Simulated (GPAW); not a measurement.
**MoS2: sheet polarisability**

Wanted: the sheet polarisability of MoS2, with cost.

Program: GPAW 26.7.0. Level of theory: PBE and many-body steps on it, plane waves. Results are calculated unless marked as measured.

This is a report of a sequence of runs, with most program output left out.

The database entry behind the starting cell differs from later determinations by our own check (about 0.3 % long), so it need not match the best structure at ambient conditions.

### Step 1. Set-up

The cell holds 3 atoms: 1 Mo and 2 S. Cell: a = 3.169 Å, b = 3.169 Å, c = 14.100 Å, α = 90.0°, β = 90.0°, γ = 120.0°. It derives from MoS2. Vacuum lies along c.

Coordinates:

```xyz
3
Lattice="3.1690 0.0000 0.0000 -1.5845 2.7444 0.0000 0.0000 0.0000 14.1000" Properties=species:S:1:pos:R:3
Mo    1.5845    0.9148    7.0500
S     0.0000    1.8296    5.4849
S     0.0000    1.8296    8.6151
```

### Step 2. Empty states on the mesh, 18×18×1 mesh, 79 bands

This step: GPAW 26.7.0; DFT, PBE, plane waves, PAW.

The sums over transitions need many empty states on a uniform mesh; this step solves for them.

run.py

```python
import json
import numpy as np
from gpaw.mpi import world
from gpaw import GPAW

calc = GPAW('gs.gpw').fixed_density(kpts={'size': (18, 18, 1), 'gamma': True},
    nbands=92,
    convergence={'bands': 79},
    update_fermi_level=True,
    txt='nscf.txt')
calc.write('full.gpw', mode='all')
res = {}
kpts = calc.get_ibz_k_points()
res['kpts'] = kpts
res['eigenvalues'] = [calc.get_eigenvalues(kpt=k) for k in range(len(kpts))]
res['n_electrons'] = calc.get_number_of_electrons()

if world.rank == 0:
    with open('result.json', 'w') as f:
        json.dump(res, f, default=lambda x: x.tolist())
```

Run with:

```console
$ mpirun -n 4 gpaw python run.py
```

It took 77 s on 4 MPI ranks of Arm Neoverse N1, shared host; peak memory 0.91 GiB.

Numbers from this step:

```
gap                                                           : 1.709 eV
k of the valence top                                          : 0.3333, 0.3333, 0
k of the conduction bottom                                    : 0.3333, 0.3333, 0
least direct gap                                              : 1.709 eV
k points computed                                             : 37
lowest point of the top converged band, above the valence top : 34.44 eV
```

On this mesh the gap is 1.709 eV.

### Step 3. RPA response

The response function is computed on a frequency grid, with local fields up to the given cutoff.

This step: linear response, RPA, on PBE, plane waves, PAW.

run.py

```python
import json
import numpy as np
from gpaw.mpi import world
from gpaw.response.df import DielectricFunction

df = DielectricFunction('full.gpw',
    ecut=50,
    nbands=79,
    eta=0.2,
    frequencies={'type': 'nonlinear', 'domega0': 0.05, 'omega2': 10.0},
    intraband=False,
    truncation='2D',
    txt='df.txt')
res = {'optical': {}, 'eels': []}
for d in 'x':
    y0, y = df.get_polarizability(direction=d, xc='RPA', filename=None)
    res['optical'][d] = [y0.real, y0.imag, y.real, y.imag]
res['w'] = df.get_frequencies()
for q_c in [[0.0555555556, 0, 0], [0.2222222222, 0, 0], [0.5, 0, 0], [0.7777777778, 0, 0], [1.2222222222, 0, 0]]:
    res['eels'].append(df.get_eels_spectrum(q_c=q_c, xc='RPA', filename=None))

if world.rank == 0:
    with open('result.json', 'w') as f:
        json.dump(res, f, default=lambda x: x.tolist())
```

Run with:

```console
$ mpirun -n 4 gpaw python run.py
```

The job ended after 93 s (4 MPI ranks; peak memory 1.6 GiB; 6.2 min of CPU time).

This step gave:

* static polarisability of the sheet (Å): 6.107
* the same without local fields: 6.503

The static value is 6.11.

RPA, broadening 0.2 eV. The Im polarisability of the sheet by photon energy; read off at these points:

```csv
photon energy (eV),"xx, no local fields (Å)","xx, local fields (Å)"
0.0,0,0
1.0,0.341,0.303
2.0,3.27,2.77
2.8,11.4,10.5
3.0,9.99,11.0
4.0,6.75,6.74
5.0,5.13,4.64
6.0,4.00,3.64
7.0,2.24,2.18
8.0,1.30,1.31
9.0,1.50,1.39
10.0,2.05,1.71
10.8,2.72,2.07
11.0,2.50,2.01
12.0,1.82,1.51
13.0,1.23,1.02
14.0,1.14,0.918
15.0,0.867,0.725
16.0,0.579,0.546
17.0,0.396,0.474
18.0,0.331,0.498
19.0,0.190,0.393
20.0,0.154,0.314
21.0,0.126,0.242
22.0,0.103,0.241
23.0,0.0913,0.196
24.0,0.0722,0.163
25.0,0.0612,0.108
26.0,0.0543,0.0899
27.0,0.0503,0.0770
28.0,0.0423,0.0631
29.0,0.0426,0.0525
30.0,0.0389,0.0429
31.0,0.0346,0.0407
32.0,0.0331,0.0341
33.0,0.0392,0.0325
34.0,0.0413,0.0280
35.0,0.0437,0.0281
36.0,0.0652,0.0315
37.0,0.442,0.0416
38.0,0.549,0.0603
39.0,0.208,0.0801
```

### Step 4. RPA response, local-field cutoff (18×18×1 mesh, 79 bands, screening to 5 eV, broadening 0.2 eV)

Changes to run.py since step 3:

```diff
@@ -6,3 +6,3 @@
 df = DielectricFunction('full.gpw',
-    ecut=50,
+    ecut=5,
     nbands=79,
@@ -18,3 +18,3 @@
 res['w'] = df.get_frequencies()
-for q_c in [[0.0555555556, 0, 0], [0.2222222222, 0, 0], [0.5, 0, 0], [0.7777777778, 0, 0], [1.2222222222, 0, 0]]:
+for q_c in [[0.5, 0, 0]]:
     res['eels'].append(df.get_eels_spectrum(q_c=q_c, xc='RPA', filename=None))
```

Run with:

```console
$ mpirun -n 4 gpaw python run.py
```

Elapsed: 21 s, on 4 MPI ranks; peak memory 1.1 GiB.

Numbers from this step:

| Item | Value |
| --- | --- |
| static polarisability of the sheet (Å) | 6.503 |
| the same without local fields | 6.503 |

The static value is 6.50.

### Step 5. RPA response, fewer bands (18×18×1 mesh, 18 bands, screening to 50 eV, broadening 0.2 eV)

Changes to run.py since step 4:

```diff
@@ -6,4 +6,4 @@
 df = DielectricFunction('full.gpw',
-    ecut=5,
-    nbands=79,
+    ecut=50,
+    nbands=18,
     eta=0.2,
@@ -18,3 +18,3 @@
 res['w'] = df.get_frequencies()
-for q_c in [[0.5, 0, 0]]:
+for q_c in []:
     res['eels'].append(df.get_eels_spectrum(q_c=q_c, xc='RPA', filename=None))
```

Run with:

```console
$ mpirun -n 4 gpaw python run.py
```

Elapsed: 8 s, on 4 MPI ranks; peak memory 1.3 GiB; 32 s of CPU time.

Numbers from this step:

```
static polarisability of the sheet (Å) : 5.553
the same without local fields          : 5.864
```

### Step 6. RPA response, scissors (18×18×1 mesh, 79 bands, screening to 50 eV, broadening 0.2 eV)

Changes to run.py since step 5:

```diff
@@ -7,3 +7,3 @@
     ecut=50,
-    nbands=18,
+    nbands=79,
     eta=0.2,
@@ -12,2 +12,3 @@
     truncation='2D',
+    eshift=1.5,
     txt='df.txt')
```

Run with:

```console
$ mpirun -n 4 gpaw python run.py
```

The job ended after 15 s (4 MPI ranks; peak memory 1.5 GiB).

Numbers from this step:

```
static polarisability of the sheet (Å) : 4.415
the same without local fields          : 4.656
```

The static value is 4.41.

### Step 7. RPA response, unknown integration mode (18×18×1 mesh, 79 bands, screening to 30 eV, broadening 0.2 eV)

Changes to run.py since step 6:

```diff
@@ -6,3 +6,3 @@
 df = DielectricFunction('full.gpw',
-    ecut=50,
+    ecut=30,
     nbands=79,
@@ -12,3 +12,3 @@
     truncation='2D',
-    eshift=1.5,
+    integrationmode='gaussian',
     txt='df.txt')
```

Run with:

```console
$ mpirun -n 4 gpaw python run.py
```

It took 13 s on 4 MPI ranks; peak memory 0.61 GiB.

The run stopped with an error after 13 s.

The program's words: ValueError: Integration mode "gaussian" not implemented.

The fault put into this input: unknown integration mode.

### Step 8. The runs together

Times are wall times on 4 MPI ranks of Arm Neoverse N1, shared host, good to a factor of about two.

The polarisability of a sheet is α = (ε − 1) L / 4π, with L the height of the cell, and does not depend on L.

```csv
run,static polarisability (Å),without local fields,time
RPA response,6.11,6.50,93 s
"RPA response, local-field cutoff (18×18×1 mesh, 79 bands, screening to 5 eV, broadening 0.2 eV)",6.50,6.50,21 s
"RPA response, fewer bands (18×18×1 mesh, 18 bands, screening to 50 eV, broadening 0.2 eV)",5.55,5.86,8 s
"RPA response, scissors (18×18×1 mesh, 79 bands, screening to 50 eV, broadening 0.2 eV)",4.41,4.66,15 s
```

### Step 9. Results

```yaml
rpa_response: static polarisability (Å) 6.11
rpa_response_local_field_cutoff_18x18x1_mesh_79_bands_screening_to_5_ev_broadening_0p2_ev: static polarisability (Å) 6.50
rpa_response_fewer_bands_18x18x1_mesh_18_bands_screening_to_50_ev_broadening_0p2_ev: static polarisability (Å) 5.55
rpa_response_scissors_18x18x1_mesh_79_bands_screening_to_50_ev_broadening_0p2_ev: static polarisability (Å) 4.41
```

What this shows: In the optical limit the electronic static polarisability (Å) is 6.11, against 6.50 without local fields. RPA response, local-field cutoff (18×18×1 mesh, 79 bands, screening to 5 eV, broadening 0.2 eV): static polarisability (Å) = 6.50. RPA response, fewer bands (18×18×1 mesh, 18 bands, screening to 50 eV, broadening 0.2 eV): static polarisability (Å) = 5.55. RPA response, scissors (18×18×1 mesh, 79 bands, screening to 50 eV, broadening 0.2 eV): static polarisability (Å) = 4.41. ε(0) converges slowly with a Γ-centred mesh, and this one is not shown settled. Unless a shift is named, the levels are those of the density functional, and only a kernel with a long-range part can bind an exciton.

[Paths, hosts, dates, memory and timing lines, banners, echoed tables and standing remarks are left out of the program output.]

[Logs are printed without paths, hosts, clocks, repeated set-up lines and the standing remarks that a program may print on its own settings, such as how far it seeks lower states.]

[Runs of the session that timed out or met a known fault of the program may be left out.]

[Hosts, paths, dates, database ids (printed as entryN), source tags and the programs' standing remarks are cut or masked in the printed files.]
